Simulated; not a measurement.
## MnAu4: which magnetic order is lowest

A self-consistent run ends on one state, which hangs on the start. Several orders of MnAu4 are therefore started and their energies compared.

Program: an electronic-structure code. Level of theory: PBEsol; plane-wave spin-polarised DFT, collinear, default PAW files, self-consistent single point. Results are calculated unless marked as measured.

**1. The structure**

The structure is tetragonal, space group I4/m (No. 87). The conventional cell has a = 6.531 Å, b = 6.531 Å, c = 4.002 Å, α = 90.00°, β = 90.00°, γ = 90.00°. Mn has 12 Au at 2.86 to 2.93 Å nearest. Nearest to Au lie 9 Au at 2.85 to 2.98 Å and 3 Mn at 2.86 to 2.93 Å. Farther neighbours are not listed.

**2. Run 1 (ferro +)**

The first start has every moment pointing the same way.

input.yaml

```yaml
crystal:
  lattice:
    - [-3.2652766479, 3.2652766479, 2.0010586799]
    - [3.2652766479, -3.2652766479, 2.0010586799]
    - [3.2652766479, 3.2652766479, -2.0010586799]
  atoms:
    - { symbol: Mn, position: [0.0, 0.0, 0.0], spin: 3.5 }
    - { symbol: Au, position: [0.60154496, 0.79538826, 0.39693323] }
    - { symbol: Au, position: [0.79538826, 0.39845504, 0.1938433] }
    - { symbol: Au, position: [0.20461174, 0.60154496, 0.8061567] }
    - { symbol: Au, position: [0.39845504, 0.20461174, 0.60306677] }
magnetization:
  spin_polarized: true
kpoints:
  mp_grid: { grid: [14, 14, 14] }
hamiltonian:
  xc: pbesol
scf:
  occupations: { method: fermi_dirac, width: 0.1 }
  lower_state_search: "off"
checkpoint:
  write: ground.run
  compress: false
  write_wavefunctions: false
  write_every: 100000
```

The run is started by

```
dft run input.yaml --threads 4 --pin off --max-ram 8192MiB --backend cpu --events-out ev --progress --plain --runs-dir out
```

Numbers of over 12 decimals in the logs are rounded to 6 here.

Log:

```text
Engine: dft, aarch64-unknown-linux-gnu
Pseudopotentials: kind: paw
Pseudopotential: Mn, paw, valence charge 15, recommended cutoff 420 eV (normal), Mn.paw
Pseudopotential: Au, paw, valence charge 19, recommended cutoff 420 eV (normal), Au.paw
Functional definition: PBEsol
  exchange = pbesol_x
  correlation = pbesol_c
Crystal: 5 atoms, lattice volume = 85.341 Å³
Basis set: ecut = 420 eV, 1671 PW (Γ)
Bands: 57, of which v1, the nominal top of the filled ones, is band 46 counted from 1 (45 counted from 0)
Symmetry: 8 space group operations
Space group: I4/m (ITA 87), of the structure as read, at distance tolerance 4.4e-5 Å
Magnetic group: BNS 87.75 (UNI 735), of the structure as read, at distance tolerance 4.4e-5 Å
k-points: 376 of 2744
Non-local potential: Mn, projectors of the file, l = 0: 3, l = 1: 2, l = 2: 3, l = 3: 1
Non-local potential: Au, projectors of the file, l = 0: 3, l = 1: 2, l = 2: 2, l = 3: 1
PAW form: soft (Blöchl's): semilocal exchange-correlation on the pseudo side does not see the compensation charge
PAW frozen core: Mn, regenerated for the run's functional, and the local potential with it (the file was generated under x = pbe(κ = 0.804, μ = 0.219515), c = pbe(β = 0.066725))
PAW frozen core: Au, regenerated for the run's functional, and the local potential with it (the file was generated under x = pbe(κ = 0.804, μ = 0.219515), c = pbe(β = 0.066725))
PAW one-centre angular grid: Mn, 590 points (default); XC on 64 Gauss nodes
PAW one-centre angular grid: Au, 590 points (default); XC on 64 Gauss nodes
Initial density: superposition of atomic densities (chi_scale 0.1, normalization cell, long waves kept (reshape's long-wave potential 0.01 eV rms))
Starting moments: Σ|m| = 3.5 μB on 1 of 5 sites
Initial wavefunctions: pseudopotential atomic-orbital guess
Functional: x = pbesol(κ = 0.804, μ = 0.123457), c = pbesol(β = 0.046)
SCF iter   1: F=—  HF=-55924.632642 eV  |F-HF|=—  |Δ(HF+E_count)|=         —  Δρ=3.55e-1 (↑1.44e-1 ↓3.55e-1)  dr2=2.92e2  dr2_m=1.15e1  M=0.160 μB ∫|m|=0.299 μB  β_m=0.30  ethr=3.10e-3  ⟨swp⟩=5.6  Hψ=135009  notcnv=0  defer=540
preconditioner: auto → Kerker (q_TF=auto, 2.758 Å⁻¹)  [metal: Δε(μ)=0.001 eV  Ē_g=9.019 eV  σ=0.100 eV  W_gap=0.00  n_scr=36 (ndim 8)  ℏωp=28.7 eV  f_vac=0.000  D(μ)=6.29/eV (n_scr^D=62)]
spin=Collinear: Kerker preconditioning applied to the charge; magnetization (m = ρ↑ − ρ↓) channel mixes plain (no charge-response kernel on spin).
SCF iter   2: F=—  HF=-55902.186090 eV  |F-HF|=—  |Δ(HF+E_count)|=    2.24e1  Δρ=1.25e-1 (↑1.25e-1 ↓8.85e-2)  dr2=2.70e1  dr2_m=3.14e-1  M=3.405 μB ∫|m|=3.531 μB  β_m=0.30  ethr=3.10e-3  ⟨swp⟩=4.0  Hψ=103005  notcnv=0  defer=1965
SCF iter   3: F=—  HF=-55898.144528 eV  |F-HF|=—  |Δ(HF+E_count)|=    4.04e0  Δρ=4.54e-2 (↑2.49e-2 ↓4.54e-2)  dr2=3.45e0  dr2_m=2.92e-1  M=3.783 μB ∫|m|=4.010 μB  β_m=0.30  ethr=3.10e-3  ⟨swp⟩=3.7  Hψ=94773  notcnv=0  defer=1791
SCF iter   4: F=—  HF=-55897.499970 eV  |F-HF|=—  |Δ(HF+E_count)|=   6.45e-1  Δρ=4.15e-2 (↑4.15e-2 ↓1.01e-2)  dr2=2.63e0  dr2_m=3.60e-1  M=3.735 μB ∫|m|=3.981 μB  β_m=0.30  ethr=3.10e-3  ⟨swp⟩=2.6  Hψ=78931  notcnv=0  defer=1840
SCF iter   5: F=—  HF=-55897.637216 eV  |F-HF|=—  |Δ(HF+E_count)|=   1.37e-1  Δρ=4.68e-2 (↑1.57e-2 ↓4.68e-2)  dr2=3.10e0  dr2_m=2.53e-1  M=3.999 μB ∫|m|=4.233 μB  β_m=0.30  ethr=2.89e-3  ⟨swp⟩=3.1  Hψ=74225  notcnv=0  defer=1840
SCF iter   6: F=—  HF=-55897.379125 eV  |F-HF|=—  |Δ(HF+E_count)|=   2.58e-1  Δρ=3.02e-2 (↑1.07e-2 ↓3.02e-2)  dr2=5.89e-1  dr2_m=3.03e-1  M=4.071 μB ∫|m|=4.338 μB  β_m=0.30  ethr=2.89e-3  ⟨swp⟩=2.0  Hψ=57693  notcnv=0  defer=1836
SCF iter   7: F=—  HF=-55897.334527 eV  |F-HF|=—  |Δ(HF+E_count)|=   4.46e-2  Δρ=1.68e-2 (↑1.68e-2 ↓1.44e-2)  dr2=9.07e-3  dr2_m=1.88e-1  M=4.047 μB ∫|m|=4.341 μB  β_m=0.30  ethr=6.47e-4  ⟨swp⟩=2.2  Hψ=49997  notcnv=0  defer=1836
Mixer restart at iter 7: flushing history
spin-set hold released at iteration 7 (the charge has settled, or the pull on large starting moments outlasts its swing): the magnetisation degrees of freedom join the quasi-Newton model from the next iteration; the mixer history was flushed
SCF iter   8: F=—  HF=-55897.350764 eV  |F-HF|=—  |Δ(HF+E_count)|=   1.62e-2  Δρ=1.21e-2 (↑1.20e-2 ↓1.21e-2)  dr2=2.61e-3  dr2_m=1.12e-1  M=4.073 μB ∫|m|=4.377 μB  β_m=0.65  ethr=9.97e-6  ⟨swp⟩=2.0  Hψ=64363  notcnv=0  defer=1818
SCF iter   9: F=—  HF=-55897.383877 eV  |F-HF|=—  |Δ(HF+E_count)|=   3.31e-2  Δρ=5.79e-3 (↑5.79e-3 ↓2.81e-3)  dr2=5.23e-2  dr2_m=1.88e-3  M=4.113 μB ∫|m|=4.450 μB  β_m=0.51  ethr=2.87e-6  ⟨swp⟩=2.5  Hψ=81350  notcnv=0  defer=1818
SCF iter  10: F=—  HF=-55897.376046 eV  |F-HF|=—  |Δ(HF+E_count)|=   7.83e-3  Δρ=4.22e-4 (↑3.11e-4 ↓4.22e-4)  dr2=4.27e-4  dr2_m=3.84e-5  M=4.136 μB ∫|m|=4.474 μB  β_m=0.68  ethr=2.87e-6  ⟨swp⟩=2.0  Hψ=83126  notcnv=0  defer=1818
SCF iter  11: F=—  HF=-55897.375990 eV  |F-HF|=—  |Δ(HF+E_count)|=   5.64e-5  Δρ=1.44e-4 (↑1.31e-4 ↓1.44e-4)  dr2=1.26e-4  dr2_m=1.36e-6  M=4.134 μB ∫|m|=4.473 μB  β_m=0.84  ethr=4.70e-7  ⟨swp⟩=1.6  Hψ=58962  notcnv=0  defer=1815
SCF iter  12: F=—  HF=-55897.375969 eV  |F-HF|=—  |Δ(HF+E_count)|=   2.10e-5  Δρ=4.38e-5 (↑3.90e-5 ↓4.38e-5)  dr2=1.27e-5  dr2_m=3.31e-8  M=4.134 μB ∫|m|=4.472 μB  β_m=0.88  ethr=1.38e-7  ⟨swp⟩=1.1  Hψ=41249  notcnv=0  defer=1815
SCF iter  13: F=—  HF=-55897.375964 eV  |F-HF|=—  |Δ(HF+E_count)|=   4.88e-6  Δρ=9.49e-6 (↑9.49e-6 ↓8.77e-6)  dr2=2.05e-7  dr2_m=2.32e-8  M=4.134 μB ∫|m|=4.472 μB  β_m=0.94  ethr=1.39e-8  ⟨swp⟩=1.9  Hψ=54419  notcnv=0  defer=1815
iter 14 met the thresholds in force, and the SCF goes on: an eigenvalue changes by 1.74 meV, over its tolerance of 0.50 meV (output.eigenvalues, Limitations)
SCF iter  14: F=-55897.375964 eV  HF=-55897.375964 eV  |F-HF|=8.08e-8  |Δ(HF+E_count)|=   3.36e-8  Δρ=5.80e-6 (↑5.80e-6 ↓4.37e-6)  dr2=9.10e-8  dr2_m=9.98e-10  M=4.133 μB ∫|m|=4.472 μB  β_m=0.97  ethr=1.10e-10  ⟨swp⟩=9.5  Hψ=141677  notcnv=0
SCF iter  15: F=-55897.375964 eV  HF=-55897.375964 eV  |F-HF|=2.98e-9  |Δ(HF+E_count)|=   1.11e-8  Δρ=1.14e-6 (↑1.14e-6 ↓1.04e-6)  dr2=4.06e-9  dr2_m=1.47e-11  M=4.133 μB ∫|m|=4.472 μB  ethr=1.00e-10  ⟨swp⟩=1.0  Hψ=99057  notcnv=0
SCF 1 converged in 15 iterations: F = -55897.375964 eV  dr2 = 4.06e-9
  greatest PAW one-centre occupation: 1.002 electrons in one spin orbital (limit 2), on the Mn atom at site 0 (counted from 0), in its partial waves of l = 1
SCF converged after 15 iterations
an eigenvalue changed by more than its tolerance at an iteration that met the thresholds in force, so the SCF went on 1 time: the last check found none over its tolerance
Magnetization: 4.1335 μB (47.5667 up, 43.4333 down)
Absolute magnetization: 4.4775 μB (∫|ρ↑−ρ↓|, with the PAW one-centre terms)
Spin contamination: 0.2802 ħ² per cell (⟨S²⟩ above its minimum at these occupations)
Per-site moments (μB) at R_I (Å): [(3.997448, 1.178713), (0.025904, 1.175107), (0.025904, 1.175107), (0.025904, 1.175107), (0.025904, 1.175107)]
Free energy (F): -55897.375964 eV
Harris-Foulkes:  -55897.375964 eV  (|F-HF|=2.98e-9)
Internal energy: -55897.323232 eV  (E = F + TS)
E sigma→0 (E₀):  -55897.349598 eV
Entropy (-TS):   -0.052732 eV (-10.546 meV/atom)
Fermi energy:    18.851723 eV
--- Per-component energies (eV) ---
  E_band       = -1153.234724
  E_kinetic    = 2715.409073
  E_local      = -8952.047897  (includes V_loc(G=0)·N_el)
  E_nonlocal   = 558.438798
  E_hartree    = 3761.468278
  E_xc         = -1016.785723
  E_vxc        = -1240.289225  (∫ρ·V_xc dr)
  E_paw        = -39536.688490  (= ΣΔE_a)
  E_vpaw       = -1757.689946  (= ΣTr[D̂ρ^β])
  E_aug_tail   = 0.005610  (compensation charges beyond the density's cutoff)
  E_ewald      = -13428.530447
  E_core_change = 1.407567  (= ΣΔE_core)
  E_smearing   = -0.052732  (= −TS)
  E_closure    = -0.000000  (closes the sum)
  Σ components = -55897.375964   (vs F -55897.375964, Δ=0.00e0)
```

Elapsed: 69 s, on 4 threads of Arm Neoverse V2, shared host; peak memory 2.1 GiB; 4.4 min of CPU time.

Site moment by atom:

| atom | site moment (μB) |
| --- | --- |
| Mn1 | 4.00 |
| Au2 | 0.03 |
| Au3 | 0.03 |
| Au4 | 0.03 |
| Au5 | 0.03 |

The run ends ferromagnetic, with moments up to 4.00 μB.

**3. Start 2: antiferro q=(1/2,1/2,1/2) +−**

Wavevectors q are in fractions of the reciprocal vectors of the first cell as typed.

Opposed moments come next; the k mesh has the same density, so that energies compare.

The cell is doubled to 10 atoms to hold this order.

input.yaml, the sections that differ from step 2:

```yaml
crystal:
  lattice:
    - [-6.5305532958, 6.5305532958, 4.0021173598]
    - [0.0, 0.0, 4.0021173598]
    - [0.0, 6.5305532958, 0.0]
  atoms:
    - { symbol: Mn, position: [0.0, 0.0, 0.0], spin: 3.5 }
    - { symbol: Mn, position: [0.5, 0.0, 0.0], spin: -3.5 }
    - { symbol: Au, position: [0.704611735, 0.79538826, 0.39693323] }
    - { symbol: Au, position: [0.204611735, 0.79538826, 0.39693323] }
    - { symbol: Au, position: [0.10154496, 0.39845504, 0.1938433] }
    - { symbol: Au, position: [0.60154496, 0.39845504, 0.1938433] }
    - { symbol: Au, position: [0.39845504, 0.60154496, 0.8061567] }
    - { symbol: Au, position: [0.89845504, 0.60154496, 0.8061567] }
    - { symbol: Au, position: [0.795388265, 0.20461174, 0.60306677] }
    - { symbol: Au, position: [0.295388265, 0.20461174, 0.60306677] }
kpoints:
  mp_grid: { grid: [7, 14, 14] }
# magnetization, hamiltonian, scf, checkpoint: as in step 2
```

Log:

```text
[...]
Crystal: 10 atoms, lattice volume = 170.683 Å³
Basis set: ecut = 420 eV, 3329 PW (Γ)
Bands: 114, of which v1, the nominal top of the filled ones, is band 91 counted from 1 (90 counted from 0)
[... 1 set-up line as in the run before ...]
[...]
k-points: 204 of 1372
[...]
Starting moments: Σ|m| = 7 μB on 2 of 10 sites
Starting magnetic order: antiferromagnet; a translation exchanges its spin sublattices: spin-degenerate at every k-point
[...]
SCF iter   1: F=—  HF=-111849.270701 eV  |F-HF|=—  |Δ(HF+E_count)|=         —  Δρ=2.71e-1 (↑2.71e-1 ↓2.71e-1)  dr2=5.84e2  dr2_m=2.29e1  M=0.000 μB ∫|m|=0.558 μB  β_m=0.30  ethr=3.10e-3  ⟨swp⟩=4.3  Hψ=70819  notcnv=0  defer=966
[...]
SCF iter  14: F=-111794.569734 eV  HF=-111794.569734 eV  |F-HF|=3.66e-8  |Δ(HF+E_count)|=   4.65e-8  Δρ=2.23e-6 (↑2.23e-6 ↓2.23e-6)  dr2=3.95e-8  dr2_m=3.40e-10  M=0.000 μB ∫|m|=8.917 μB  ethr=5.49e-11  ⟨swp⟩=9.9  Hψ=90012  notcnv=0
SCF 1 converged in 14 iterations: F = -111794.569734 eV  dr2 = 3.95e-8
[...]
SCF converged after 14 iterations
Magnetization: 0.0000 μB (91.0000 up, 91.0000 down)
Absolute magnetization: 8.9299 μB (∫|ρ↑−ρ↓|, with the PAW one-centre terms)
[...]
Per-site moments (μB) at R_I (Å): [(4.054504, 1.178713), (-4.054504, 1.178713), (0.018165, 1.175107), (-0.018165, 1.175107), (0.018165, 1.175107), (-0.018165, 1.175107), (-0.018165, 1.175107), (0.018165, 1.175107), (-0.018165, 1.175107), (0.018165, 1.175107)]
Free energy (F): -111794.569734 eV
[...]
Internal energy: -111794.447337 eV  (E = F + TS)
E sigma→0 (E₀):  -111794.508536 eV
Entropy (-TS):   -0.122396 eV (-12.240 meV/atom)
Fermi energy:    18.917903 eV
[...]
```

It took 83 s on 4 threads; peak memory 3.8 GiB; 5.4 min of CPU time.

Site moment by atom:

| atom | site moment (μB) |
| --- | --- |
| Mn1 | 4.05 |
| Mn2 | -4.05 |
| Au3 | 0.02 |
| Au4 | -0.02 |
| Au5 | 0.02 |
| Au6 | -0.02 |
| Au7 | -0.02 |
| Au8 | 0.02 |
| Au9 | -0.02 |
| Au10 | 0.02 |

The run ends antiferromagnetic, with moments up to 4.05 μB, 18.2 meV an atom above the first run in free energy.

**4. Run 3 (antiferro q=(0,0,1/2) +−)**

The density is converged from the given moments; the state reached depends on that start.

The cell is doubled to 10 atoms to hold this order.

This run holds the same structure in another cell (a 10.065 → 5.033 Å, b 4.002 → 5.033 Å, c 6.531 → 10.065 Å, α 90.0 → 99.1°, β 49.5 → 99.1°, γ 66.6 → 133.1°).

input.yaml, the sections that differ from step 3:

```yaml
crystal:
  lattice:
    - [-3.2652766479, 3.2652766479, 2.0010586799]
    - [3.2652766479, -3.2652766479, 2.0010586799]
    - [6.5305532958, 6.5305532958, -4.0021173598]
  atoms:
    - { symbol: Mn, position: [0.0, 0.0, 0.0], spin: 3.5 }
    - { symbol: Mn, position: [0.0, 0.0, 0.5], spin: -3.5 }
    - { symbol: Au, position: [0.60154496, 0.79538826, 0.198466615] }
    - { symbol: Au, position: [0.60154496, 0.79538826, 0.698466615] }
    - { symbol: Au, position: [0.79538826, 0.39845504, 0.09692165] }
    - { symbol: Au, position: [0.79538826, 0.39845504, 0.59692165] }
    - { symbol: Au, position: [0.20461174, 0.60154496, 0.40307835] }
    - { symbol: Au, position: [0.20461174, 0.60154496, 0.90307835] }
    - { symbol: Au, position: [0.39845504, 0.20461174, 0.301533385] }
    - { symbol: Au, position: [0.39845504, 0.20461174, 0.801533385] }
kpoints:
  mp_grid: { grid: [14, 14, 7] }
# magnetization, hamiltonian, scf, checkpoint: as in step 3
```

Log:

```text
[...]
Crystal: 10 atoms, lattice volume = 170.683 Å³
Basis set: ecut = 420 eV, 3339 PW (Γ)
Bands: 114, of which v1, the nominal top of the filled ones, is band 91 counted from 1 (90 counted from 0)
Symmetry: 4 space group operations
[...]
k-points: 372 of 1372
[...]
Starting moments: Σ|m| = 7 μB on 2 of 10 sites
[...]
Per-site moments (μB) at R_I (Å): [(4.034984, 1.178713), (-4.034984, 1.178713), (0.016348, 1.175107), (-0.016348, 1.175107), (0.044088, 1.175107), (-0.044088, 1.175107), (-0.044088, 1.175107), (0.044088, 1.175107), (-0.016348, 1.175107), (0.016348, 1.175107)]
Free energy (F): -111794.597444 eV
[...]
Internal energy: -111794.468107 eV  (E = F + TS)
E sigma→0 (E₀):  -111794.532775 eV
Entropy (-TS):   -0.129338 eV (-12.934 meV/atom)
Fermi energy:    18.908895 eV
[...]
[key lines of the parts left out:]
SCF converged after 15 iterations
Magnetization: 0.0000 μB (91.0000 up, 91.0000 down)
```

Wall time 2.3 min (4 threads); peak memory 6.2 GiB; 9.2 min of CPU time.

Site moment by atom:

| atom | site moment (μB) |
| --- | --- |
| Mn1 | 4.03 |
| Mn2 | -4.03 |
| Au3 | 0.02 |
| Au4 | -0.02 |
| Au5 | 0.04 |
| Au6 | -0.04 |
| Au7 | -0.04 |
| Au8 | 0.04 |
| Au9 | -0.02 |
| Au10 | 0.02 |

The run ends antiferromagnetic, with moments up to 4.03 μB, 15.4 meV an atom above the first run in free energy.

**5. Run 4 (antiferro q=(0,1/2,0) +−)**

The cell is doubled to 10 atoms to hold this order.

This run holds the same structure in another cell (b 5.033 → 10.065 Å, c 10.065 → 5.033 Å).

input.yaml, the sections that differ from step 4:

```yaml
crystal:
  lattice:
    - [-3.2652766479, 3.2652766479, 2.0010586799]
    - [6.5305532958, -6.5305532958, 4.0021173598]
    - [3.2652766479, 3.2652766479, -2.0010586799]
  atoms:
    - { symbol: Mn, position: [0.0, 0.0, 0.0], spin: 3.5 }
    - { symbol: Mn, position: [0.0, 0.5, 0.0], spin: -3.5 }
    - { symbol: Au, position: [0.60154496, 0.39769413, 0.39693323] }
    - { symbol: Au, position: [0.60154496, 0.89769413, 0.39693323] }
    - { symbol: Au, position: [0.79538826, 0.19922752, 0.1938433] }
    - { symbol: Au, position: [0.79538826, 0.69922752, 0.1938433] }
    - { symbol: Au, position: [0.20461174, 0.30077248, 0.8061567] }
    - { symbol: Au, position: [0.20461174, 0.80077248, 0.8061567] }
    - { symbol: Au, position: [0.39845504, 0.10230587, 0.60306677] }
    - { symbol: Au, position: [0.39845504, 0.60230587, 0.60306677] }
kpoints:
  mp_grid: { grid: [14, 7, 14] }
# magnetization, hamiltonian, scf, checkpoint: as in step 4
```

Log:

```text
[... 7 set-up lines as in the run before ...]
name one with --spill-dir DIR, on a local disk that has 1.89 GiB free on top of a fifth of its size, which is kept free (a 1 TiB disk: 206.69 GiB free)
with nothing else changed it takes a maximum of at least 8.37 GiB, with nothing to spare, and 9.21 GiB leaves up to a tenth: --max-ram 9.21GiB where that set the maximum, else more of the term that did, and with no share typed, where 9.21 GiB is over 0.88 of the host's memory or its container's limit, a share of 0.88 or more that holds the maximum too (--max-ram-frac F), where one does; The budget is ten elevenths of [...]
```

It took 2 s on 4 threads; peak memory 0.32 GiB.

The program refused the input before any cycle.

**6. The states side by side**

Lowest of the starts tried; no proof of the ground state. Ranking, by row:

| typed order | final state | order kept | energy over the lowest (meV an atom) | energy (meV a magnetic atom) | largest moment (μB) | net moment (μB a cell) | atoms |
| --- | --- | --- | --- | --- | --- | --- | --- |
| ferro + | ferromagnetic | yes | 0 | 0 | 3.997 | 4.133 | 5 |
| antiferro q=(0,0,1/2) +- | antiferromagnetic | yes | 15.45 | 77.24 | 4.035 | 0 | 10 |
| antiferro q=(1/2,1/2,1/2) +- | antiferromagnetic | yes | 18.22 | 91.1 | 4.054 | 0 | 10 |

**7. Results**

```json
{"lowest state found": "ferromagnetic (typed ferro +)", "largest site moment in that state": "4.00 μB", "net moment a cell in that state": "4.13 μB", "next state": "antiferromagnetic, 77.2 meV a magnetic atom higher"}
```

In words: Of the runs that finished, the ferromagnetic state from the start «ferro +» lies lowest, with moments up to 4.00 μB, 77 meV a magnetic atom below the next, an antiferromagnetic state. The moments on Mn change by no more than 2 % between the orders, so they keep their size. Not in the ranking, since the run did not finish: «antiferro q=(0,1/2,0) +−».

Caveats: Only free energies at a smearing of 0.1 eV are compared; with states at the Fermi level the differences shift at zero width. Only 3 distinct collinear end states were compared; further patterns, canted and longer-period orders are not in the ranking. The cell is a computed entry of a database, at its computed volume; whether it is the phase that this substance takes at low temperature was not checked, so the results belong to this structure alone. The program's own search for lower states was off in the run that this rests on.

[Logs and program files are shortened in this print: banners, set-up blocks, solver, clock and traceback lines can be left out without a mark of their own.]

[Logs are printed without paths, hosts, clocks, repeated set-up lines and the standing remarks that a program may print on its own settings, such as how far it seeks lower states.]

[Hosts, paths, dates, database ids (printed as entryN), source tags and the programs' standing remarks are cut or masked in the printed files.]

[Where a cell is said to come from a database of computed structures, the database is the Materials Project.]
